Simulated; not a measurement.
# Th3N4: band edges against volume, part 2 of 3

Wanted: the band edges of Th3N4 over a range of volumes.

DFT PBEsol, scalar-relativistic, plane waves, PAW.

So far, gap (eV): step 3 (curvature at the band edges) 1.39.

## 4. Another volume, V/V0 1.05

Only what the input leaves free is relaxed, among it some of the cell's degrees of freedom.

The next volume of the series.

The cell differs from the one that the last finished run ended in (a 9.400 → 9.554 Å, b 9.400 → 9.554 Å, c 9.400 → 9.554 Å).

Input file input.yaml:

```yaml
crystal:
  lattice:
    - [1.9692678123, 1.1369573016, 9.2796987377]
    - [-1.9692678123, 1.1369573016, 9.2796987377]
    - [0.0, -2.2739146031, 9.2796987377]
  atoms:
    - { symbol: Th, position: [1.0, 0.0, 0.0] }
    - { symbol: Th, position: [0.2217405347, 0.2217405347, 0.2217405347] }
    - { symbol: Th, position: [0.7782594653, 0.7782594653, 0.7782594653] }
    - { symbol: "N", position: [0.3768617894, 0.3768617894, 0.3768617894] }
    - { symbol: "N", position: [0.6231382106, 0.6231382106, 0.6231382106] }
    - { symbol: "N", position: [0.1327483349, 0.1327483349, 0.1327483349] }
    - { symbol: "N", position: [0.8672516651, 0.8672516651, 0.8672516651] }
kpoints:
  mp_grid: { grid: [9, 9, 9] }
hamiltonian:
  xc: pbesol
scf:
  occupations: { method: gaussian, width: 0.02 }
output:
  forces: true
  stress: true
  eigenvalues: true
relax:
  adjacent_minimum: "off"
  f_tol: 0.001
  max_steps: 60
  cell: { stress_tol: 0.02, fix: [volume] }
```

Launch:

```bash
$ dft run input.yaml --threads 4 --pin off --max-ram 9216MiB --backend cpu --events-out ev --progress --plain --runs-dir out
```

Numbers of over 12 decimals in the logs are rounded to 6 here.

The log of the run:

```text
[...]
Crystal: 7 atoms, lattice volume = 124.662 Å³
Basis set: ecut = 420 eV, 2479 PW (Γ), FFT grids on a1−a3, a2−a3, a3, exchange–correlation on 54×54×128 points (8 copies of the dense FFT grid, shifted against one another)
Bands: 35, of which v1, the nominal top of the filled ones, is band 28 counted from 1 (27 counted from 0)
Symmetry: 12 space group operations
[...]
- [0, -2.257748, 9.413067]
  atoms:
    - { symbol: Th, position: [1.000000, -5.551115123125783e-17, 0.0] }
    - { symbol: Th, position: [0.220752, 0.220752, 0.220752] }
    - { symbol: Th, position: [0.779248, 0.779248, 0.779248] }
    - { symbol: N, position: [0.376496, 0.376496, 0.376496] }
    - { symbol: N, position: [0.623504, 0.623504, 0.623504] }
    - { symbol: N, position: [0.133334, 0.133334, 0.133334] }
    - { symbol: N, position: [0.866666, 0.866666, 0.866666] }
[key lines of the parts left out:]
SCF converged after 5 iterations
Free energy (F): -40693.763852 eV
Fermi energy:    13.575278 eV
P = ⅓ Tr σ = -9.8050 GPa (-98.050 kbar)
```

It took 24 s on 4 threads of AMD EPYC 9B45 (Zen 5), shared host; peak memory 0.71 GiB; 91 s of CPU time.

Step by step:

```csv
step,energy less that of the first step (eV),largest force component (eV/Å),pressure (GPa),volume (Å³)
1,0.0000,0.5156,-11.28,124.66
2,0.3131,2.5521,-4.36,124.66
3,-0.0286,0.1091,-9.93,124.66
4,-0.0294,0.0473,-9.80,124.66
5,-0.0296,0.0071,-9.83,124.66
6,-0.0296,0.0052,-9.82,124.66
7,-0.0296,0.0003,-9.82,124.66
8*,-0.0299,0.0004,-9.82,124.66
9,-0.0299,0.0004,-9.81,124.66
10*,-0.0299,0.0004,-9.81,124.66
```

Relaxation steps marked * repeat the geometry before them on a plane-wave basis chosen anew for their cell, so energy and pressure can jump there. Relaxation step 2 was tried and not accepted.

Forces are held to the 12 operations that the run works with; a distortion that breaks them can't arise in this run.

```csv
"conventional cell, symmetrised",before,after,change
a (Å),3.939,3.911,-0.7 %
b (Å),3.939,3.911,-0.7 %
c (Å),27.839,28.239,+1.4 %
volume (Å³/atom),17.81,17.81,-0.0 %
```

The atoms that moved most (Å, as changes of fractional coordinates times the final cell):

```
atom     dx     dy      dz  length
 Th3  0.000  0.000   0.028   0.028
 Th2  0.000  0.000  -0.028   0.028
  N7  0.000  0.000  -0.017   0.017
  N6  0.000  0.000   0.017   0.017
  N5  0.000  0.000   0.010   0.010
  N4  0.000  0.000  -0.010   0.010
```

The relaxation ends with a largest force component of 3.8e-4 eV/Å.

## 5. Bands over the whole zone, V/V0 1.05

Transport needs the bands over the whole zone. They are solved at fixed density on 12×12×12 points, with empty bands.

Input file input.yaml:

```yaml
crystal:
  lattice:
    - [1.9552673618, 1.1288741377, 9.413066791]
    - [-1.9552673618, 1.1288741377, 9.413066791]
    - [0.0, -2.2577482753, 9.413066791]
  atoms:
    - { symbol: Th, position: [1.0, 0.0, 0.0] }
    - { symbol: Th, position: [0.2207515685, 0.2207515685, 0.2207515685] }
    - { symbol: Th, position: [0.7792484315, 0.7792484315, 0.7792484315] }
    - { symbol: "N", position: [0.3764959302, 0.3764959302, 0.3764959302] }
    - { symbol: "N", position: [0.6235040698, 0.6235040698, 0.6235040698] }
    - { symbol: "N", position: [0.1333335432, 0.1333335432, 0.1333335432] }
    - { symbol: "N", position: [0.8666664568, 0.8666664568, 0.8666664568] }
kpoints:
  mp_grid: { grid: [9, 9, 9] }
  band_path:
    path:
      - [[0.0, 0.0, 0.0], [0.5, 0.5, 0.5], [0.82374512, 0.17625488, 0.5]]
      - [[0.5, -0.17625488, 0.17625488], [0.5, 0.0, 0.0], [0.0, 0.0, 0.0], [0.33812744, -0.33812744, 0.0]]
      - [[0.66187256, 0.0, 0.33812744], [0.5, 0.0, 0.5], [0.0, 0.0, 0.0]]
    npoints: 8
hamiltonian:
  xc: pbesol
scf:
  occupations: { method: gaussian, width: 0.01 }
  n_extra_bands: 13
output:
  eigenvalues: true
  boltztrap: { nscf_kmesh: [12, 12, 12] }
checkpoint:
  read: start.run
  write: ck
  compress: false
  write_wavefunctions: false
  write_every: 100000
```

The log of the run:

```text
[...]
Crystal: 7 atoms, lattice volume = 124.662 Å³
Basis set: ecut = 420 eV, 2479 PW (Γ), FFT grids on a1−a3, a2−a3, a3
Bands: 41, of which v1, the nominal top of the filled ones, is band 28 counted from 1 (27 counted from 0)
Symmetry: 12 space group operations
[...]
k-points: 85 of 729
[...]
SCF iter   1: F=—  HF=-40693.763852 eV  |F-HF|=—  |Δ(HF+E_count)|=         —  Δρ=2.59e-7  dr2=3.16e-11  ethr=1.49e-8  ⟨swp⟩=5.5  Hψ=27979  notcnv=0
eigensolver tolerance schedule: the retry pair's looser diagonalisation over-reported the residual by 263420.33 of it (diagonalisation noise at an unbounded share of the residual, at the tolerance the schedule requests for it); recorded, not acted on — ethr = c·dr2/N_el stays at c = 1.0e-1
[...]
SCF iter   2: F=-40693.763852 eV  HF=-40693.763852 eV  |F-HF|=3.64e-11  |Δ(HF+E_count)|=   3.57e-7  Δρ=1.70e-7  dr2=3.00e-11  ethr=1.00e-12  ⟨swp⟩=8.0  Hψ=13905  notcnv=0
SCF 1 converged in 2 iterations: F = -40693.763852 eV  dr2 = 3.00e-11
[...]
SCF converged after 2 iterations
Free energy (F): -40693.763852 eV
[...]
Internal energy: -40693.763852 eV  (E = F + TS)
E sigma→0 (E₀):  -40693.763852 eV
Fermi energy:    13.575179 eV
[...]
--- Band table (eV; the first three rows and the last of 85) ---
  k-point 0: bands = [... 24 lower, 10.6173, 11.9452, 11.9452, 12.3286, 14.4788, 14.9680, 15.3947, 15.3947, ... 9 higher]
  k-point 1: bands = [... 24 lower, 11.1708, 11.6235, 11.9346, 12.2296, 14.6433, 14.8449, 15.5067, 15.5574, ... 9 higher]
  k-point 2: bands = [... 24 lower, 11.3541, 11.5644, 11.9630, 12.1181, 14.5554, 15.0131, 15.6117, 15.7584, ... 9 higher]
  k-point 84: bands = [... 24 lower, 11.1753, 11.6502, 11.9520, 12.2105, 14.7406, 15.1579, 15.3661, 15.5600, ... 9 higher]
```

Elapsed: 5.9 s, on 4 threads; peak memory 0.77 GiB; 22 s of CPU time.

The electronic bands at the labelled points (eV, zero at the Fermi level of the run; v1 is the highest filled band, c1 the lowest empty one):

| point | v4 | v3 | v2 | v1 | c1 | c2 | c3 | c4 |
| --- | --- | --- | --- | --- | --- | --- | --- | --- |
| Γ | -2.96 | -1.63 | -1.63 | -1.25 | 0.90 | 1.39 | 1.82 | 1.82 |
| halfway | -2.66 | -1.60 | -1.60 | -1.46 | 0.97 | 1.47 | 1.88 | 1.88 |
| T | -2.23 | -1.82 | -1.56 | -1.56 | 1.06 | 1.72 | 1.96 | 1.97 |
| halfway | -2.37 | -1.86 | -1.49 | -1.30 | 1.34 | 1.59 | 1.79 | 2.25 |
| H2 | -2.12 | -1.86 | -1.33 | -0.78 | 1.08 | 1.58 | 1.98 | 2.02 |
| jump to H0 | -2.12 | -1.86 | -1.33 | -0.78 | 1.08 | 1.58 | 1.98 | 2.02 |
| halfway | -1.76 | -1.67 | -1.18 | -1.07 | 1.26 | 1.34 | 2.05 | 2.15 |
| L | -1.89 | -1.80 | -1.35 | -1.24 | 1.01 | 1.53 | 2.05 | 2.54 |
| halfway | -2.17 | -1.97 | -1.59 | -1.47 | 0.94 | 1.53 | 2.01 | 2.25 |
| Γ | -2.96 | -1.63 | -1.63 | -1.25 | 0.90 | 1.39 | 1.82 | 1.82 |
| halfway | -2.18 | -1.97 | -1.83 | -1.45 | 1.26 | 1.29 | 2.06 | 2.27 |
| S0 | -2.09 | -1.84 | -1.32 | -0.78 | 1.07 | 1.60 | 1.92 | 2.04 |
| jump to S2 | -2.09 | -1.84 | -1.32 | -0.78 | 1.07 | 1.60 | 1.92 | 2.04 |
| halfway | -1.90 | -1.79 | -1.55 | -1.09 | 0.99 | 1.65 | 2.10 | 2.27 |
| F | -1.73 | -1.65 | -1.43 | -1.35 | 0.76 | 1.79 | 1.99 | 2.39 |
| halfway | -2.56 | -1.71 | -1.64 | -1.56 | 1.00 | 1.64 | 2.08 | 2.24 |
| Γ | -2.96 | -1.63 | -1.63 | -1.25 | 0.90 | 1.39 | 1.82 | 1.82 |

On this path the gap is indirect, 1.54 eV, with the valence top at S0 and the conduction bottom at F. The least direct gap is 1.85 eV.

## 6. Curvature at the band edges, V/V0 1.05

input.yaml, the sections that differ from step 5:

```yaml
kpoints:
  mp_grid: { grid: [9, 9, 9] }
output:
  eigenvalues: true
  eigenstates:
    kpoints:
      - [0.0, -0.5, -0.5]
      - [0.002489524, -0.502489524, -0.5]
      - [0.001437327, -0.498562673, -0.502874654]
      - [0.011985089, -0.488014911, -0.488014911]
      - [0.002776703, -0.500744015, -0.502032688]
      - [0.000744015, -0.502776703, -0.497967312]
      - [0.010235097, -0.493285621, -0.491525262]
      - [-0.006714379, -0.510235097, -0.508474738]
      [... 204 more points cut here ...]
# crystal, hamiltonian, scf, checkpoint: as in step 5
```

The log of the run:

```text
[...]
Crystal: 7 atoms, lattice volume = 124.662 Å³
Basis set: ecut = 420 eV, 2479 PW (Γ), FFT grids on a1−a3, a2−a3, a3
Bands: 41, of which v1, the nominal top of the filled ones, is band 28 counted from 1 (27 counted from 0)
Symmetry: 12 space group operations
[...]
k-points: 85 of 729
[...]
--- Band table (eV; the first three rows and the last of 85) ---
  k-point 0: bands = [... 24 lower, 10.6173, 11.9452, 11.9452, 12.3286, 14.4788, 14.9680, 15.3947, 15.3947, ... 9 higher]
  k-point 1: bands = [... 24 lower, 11.1708, 11.6235, 11.9346, 12.2296, 14.6433, 14.8449, 15.5067, 15.5574, ... 9 higher]
  k-point 2: bands = [... 24 lower, 11.3541, 11.5644, 11.9630, 12.1181, 14.5554, 15.0131, 15.6117, 15.7584, ... 9 higher]
  k-point 84: bands = [... 24 lower, 11.1753, 11.6502, 11.9520, 12.2105, 14.7406, 15.1579, 15.3661, 15.5600, ... 9 higher]
[key lines of the parts left out:]
SCF converged after 2 iterations
Free energy (F): -40693.763852 eV
Fermi energy:    13.575179 eV
```

The job ended after 6.4 s (4 threads; peak memory 0.83 GiB; 24 s of CPU time).

At V/V0 = 1.05 the gap is 1.54 eV, from S0 to F, against 1.39 eV (k = (0, -0.66, -0.34) to F) at 1.

## 7. Another volume, V/V0 1.025

The next volume of the series.

The cell differs from the one that the last finished run ended in (a 9.680 → 9.478 Å, b 9.680 → 9.478 Å, c 9.680 → 9.478 Å, α 23.3 → 23.8°, β 23.3 → 23.8°, γ 23.3 → 23.8°).

Input file input.yaml:

```yaml
crystal:
  lattice:
    - [1.9535129949, 1.1278612535, 9.2054579674]
    - [-1.9535129949, 1.1278612535, 9.2054579674]
    - [0.0, -2.2557225069, 9.2054579674]
  atoms:
    - { symbol: Th, position: [1.0, 0.0, 0.0] }
    - { symbol: Th, position: [0.2217405347, 0.2217405347, 0.2217405347] }
    - { symbol: Th, position: [0.7782594653, 0.7782594653, 0.7782594653] }
    - { symbol: "N", position: [0.3768617894, 0.3768617894, 0.3768617894] }
    - { symbol: "N", position: [0.6231382106, 0.6231382106, 0.6231382106] }
    - { symbol: "N", position: [0.1327483349, 0.1327483349, 0.1327483349] }
    - { symbol: "N", position: [0.8672516651, 0.8672516651, 0.8672516651] }
kpoints:
  mp_grid: { grid: [9, 9, 9] }
hamiltonian:
  xc: pbesol
scf:
  occupations: { method: gaussian, width: 0.02 }
output:
  forces: true
  stress: true
  eigenvalues: true
relax:
  adjacent_minimum: "off"
  f_tol: 0.001
  max_steps: 60
  cell: { stress_tol: 0.02, fix: [volume] }
```

The log of the run:

```text
[...]
Crystal: 7 atoms, lattice volume = 121.694 Å³
Basis set: ecut = 420 eV, 2449 PW (Γ), FFT grids on a1−a3, a2−a3, a3, exchange–correlation on 54×54×128 points (8 copies of the dense FFT grid, shifted against one another)
Bands: 35, of which v1, the nominal top of the filled ones, is band 28 counted from 1 (27 counted from 0)
Symmetry: 12 space group operations
[...]
- [-1.945870, 1.123448, 9.277919]
    - [0, -2.246897, 9.277919]
  atoms:
    - { symbol: Th, position: [1.0, 0.0, 0.0] }
    - { symbol: Th, position: [0.221236, 0.221236, 0.221236] }
    - { symbol: Th, position: [0.778764, 0.778764, 0.778764] }
    - { symbol: N, position: [0.376697, 0.376697, 0.376697] }
    - { symbol: N, position: [0.623303, 0.623303, 0.623303] }
    - { symbol: N, position: [0.133062, 0.133062, 0.133062] }
    - { symbol: N, position: [0.866938, 0.866938, 0.866938] }
[key lines of the parts left out:]
SCF converged after 6 iterations
Free energy (F): -40693.920553 eV
Fermi energy:    13.967627 eV
P = ⅓ Tr σ = -7.0621 GPa (-70.621 kbar)
```

Elapsed: 17 s, on 4 threads; peak memory 0.7 GiB.

The steps of the relaxation:

```
step  energy less that of the first step (eV)  largest force component (eV/Å)  pressure (GPa)  volume (Å³)
   1                                   0.0000                          0.2695           -7.88       121.69
   2                                   0.0694                          1.2121           -4.59       121.69
   3                                  -0.0080                          0.0613           -7.07       121.69
   4                                  -0.0078                          0.0784           -6.97       121.69
   5                                  -0.0084                          0.0016           -7.06       121.69
   6                                  -0.0084                          0.0003           -7.06       121.69
  7*                                  -0.0085                          0.0003           -7.06       121.69
```

Relaxation steps marked * repeat the geometry before them on a plane-wave basis chosen anew for their cell, so energy and pressure can jump there. Relaxation steps 2, 4 were tried and not accepted.

Forces are held to the 12 operations that the run works with; a distortion that breaks them can't arise in this run.

```
conventional cell, symmetrised  before   after  change
                         a (Å)   3.907   3.892  -0.4 %
                         b (Å)   3.907   3.892  -0.4 %
                         c (Å)  27.616  27.834  +0.8 %
              volume (Å³/atom)   17.38   17.38  +0.0 %
```

The atoms that moved most (Å, as changes of fractional coordinates times the final cell):

```
atom     dx     dy      dz  length
 Th2  0.000  0.000  -0.014   0.014
 Th3  0.000  0.000   0.014   0.014
  N7  0.000  0.000  -0.009   0.009
  N6  0.000  0.000   0.009   0.009
```

The relaxation ends with a largest force component of 2.9e-4 eV/Å.

## 8. Bands over the whole zone, V/V0 1.025

Input file input.yaml:

```yaml
crystal:
  lattice:
    - [1.9458695266, 1.123448295, 9.2779189594]
    - [-1.9458695266, 1.123448295, 9.2779189594]
    - [0.0, -2.24689659, 9.2779189594]
  atoms:
    - { symbol: Th, position: [1.0, 0.0, 0.0] }
    - { symbol: Th, position: [0.2212363954, 0.2212363954, 0.2212363954] }
    - { symbol: Th, position: [0.7787636046, 0.7787636046, 0.7787636046] }
    - { symbol: "N", position: [0.3766974796, 0.3766974796, 0.3766974796] }
    - { symbol: "N", position: [0.6233025204, 0.6233025204, 0.6233025204] }
    - { symbol: "N", position: [0.1330617515, 0.1330617515, 0.1330617515] }
    - { symbol: "N", position: [0.8669382485, 0.8669382485, 0.8669382485] }
kpoints:
  mp_grid: { grid: [9, 9, 9] }
  band_path:
    path:
      - [[0.0, 0.0, 0.0], [0.5, 0.5, 0.5], [0.8235584, 0.1764416, 0.5]]
      - [[0.5, -0.1764416, 0.1764416], [0.5, 0.0, 0.0], [0.0, 0.0, 0.0], [0.3382208, -0.3382208, 0.0]]
      - [[0.6617792, 0.0, 0.3382208], [0.5, 0.0, 0.5], [0.0, 0.0, 0.0]]
    npoints: 8
hamiltonian:
  xc: pbesol
scf:
  occupations: { method: gaussian, width: 0.01 }
  n_extra_bands: 13
output:
  eigenvalues: true
  boltztrap: { nscf_kmesh: [12, 12, 12] }
checkpoint:
  read: start.run
  write: ck
  compress: false
  write_wavefunctions: false
  write_every: 100000
```

The log of the run:

```text
[...]
Crystal: 7 atoms, lattice volume = 121.694 Å³
Basis set: ecut = 420 eV, 2425 PW (Γ), FFT grids on a1−a3, a2−a3, a3
Bands: 41, of which v1, the nominal top of the filled ones, is band 28 counted from 1 (27 counted from 0)
Symmetry: 12 space group operations
[...]
k-points: 85 of 729
[...]
--- Band table (eV; the first three rows and the last of 85) ---
  k-point 0: bands = [... 24 lower, 10.9419, 12.2539, 12.2539, 12.6920, 14.9329, 15.3632, 15.7165, 15.7165, ... 9 higher]
  k-point 1: bands = [... 24 lower, 11.5238, 11.9413, 12.2505, 12.5863, 15.0686, 15.2071, 15.8401, 15.9657, ... 9 higher]
  k-point 2: bands = [... 24 lower, 11.7115, 11.9296, 12.2975, 12.4683, 14.9046, 15.4109, 16.0333, 16.1211, ... 9 higher]
  k-point 84: bands = [... 24 lower, 11.5045, 11.9922, 12.2708, 12.5716, 15.1790, 15.5528, 15.8088, 15.9026, ... 9 higher]
[key lines of the parts left out:]
SCF converged after 2 iterations
Free energy (F): -40693.920551 eV
Fermi energy:    13.967524 eV
```

It took 5.5 s on 4 threads; peak memory 0.76 GiB.

## 9. Effective masses, V/V0 1.025

input.yaml, the sections that differ from step 8:

```yaml
kpoints:
  mp_grid: { grid: [9, 9, 9] }
output:
  eigenvalues: true
  eigenstates:
    kpoints:
      - [0.0, -0.5, -0.5]
      - [0.002477558, -0.502477558, -0.5]
      - [0.001430419, -0.498569581, -0.502860838]
      - [0.011813013, -0.488186987, -0.488186987]
      - [0.002763357, -0.500740439, -0.502022918]
      - [0.000740439, -0.502763357, -0.497977082]
      - [0.01010496, -0.493398836, -0.491646938]
      - [-0.006601164, -0.51010496, -0.508353062]
      [... 204 more points cut here ...]
# crystal, hamiltonian, scf, checkpoint: as in step 8
```

The log of the run:

```text
[...]
Crystal: 7 atoms, lattice volume = 121.694 Å³
Basis set: ecut = 420 eV, 2425 PW (Γ), FFT grids on a1−a3, a2−a3, a3
Bands: 41, of which v1, the nominal top of the filled ones, is band 28 counted from 1 (27 counted from 0)
Symmetry: 12 space group operations
[...]
k-points: 85 of 729
[...]
--- Band table (eV; the first three rows and the last of 85) ---
  k-point 0: bands = [... 24 lower, 10.9419, 12.2539, 12.2539, 12.6920, 14.9329, 15.3632, 15.7165, 15.7165, ... 9 higher]
  k-point 1: bands = [... 24 lower, 11.5238, 11.9413, 12.2505, 12.5863, 15.0686, 15.2071, 15.8401, 15.9657, ... 9 higher]
  k-point 2: bands = [... 24 lower, 11.7115, 11.9296, 12.2975, 12.4683, 14.9046, 15.4109, 16.0333, 16.1211, ... 9 higher]
  k-point 84: bands = [... 24 lower, 11.5045, 11.9922, 12.2708, 12.5716, 15.1790, 15.5528, 15.8088, 15.9026, ... 9 higher]
[key lines of the parts left out:]
SCF converged after 2 iterations
Free energy (F): -40693.920551 eV
Fermi energy:    13.967524 eV
```

The job ended after 5.9 s (4 threads; peak memory 0.81 GiB; 22 s of CPU time).

At V/V0 = 1.025 the gap is 1.46 eV, from S0 to F, against 1.54 eV (S0 to F) at 1.05.

[end of part 2 of 3]

[Launcher and loader lines and one remark on files are left out of these logs.]

[Logs are printed without paths, hosts, clocks, repeated set-up lines and the standing remarks that a program may print on its own settings, such as how far it seeks lower states.]

[Hosts, paths, dates, database ids (printed as entryN), source tags and the programs' standing remarks are cut or masked in the printed files.]
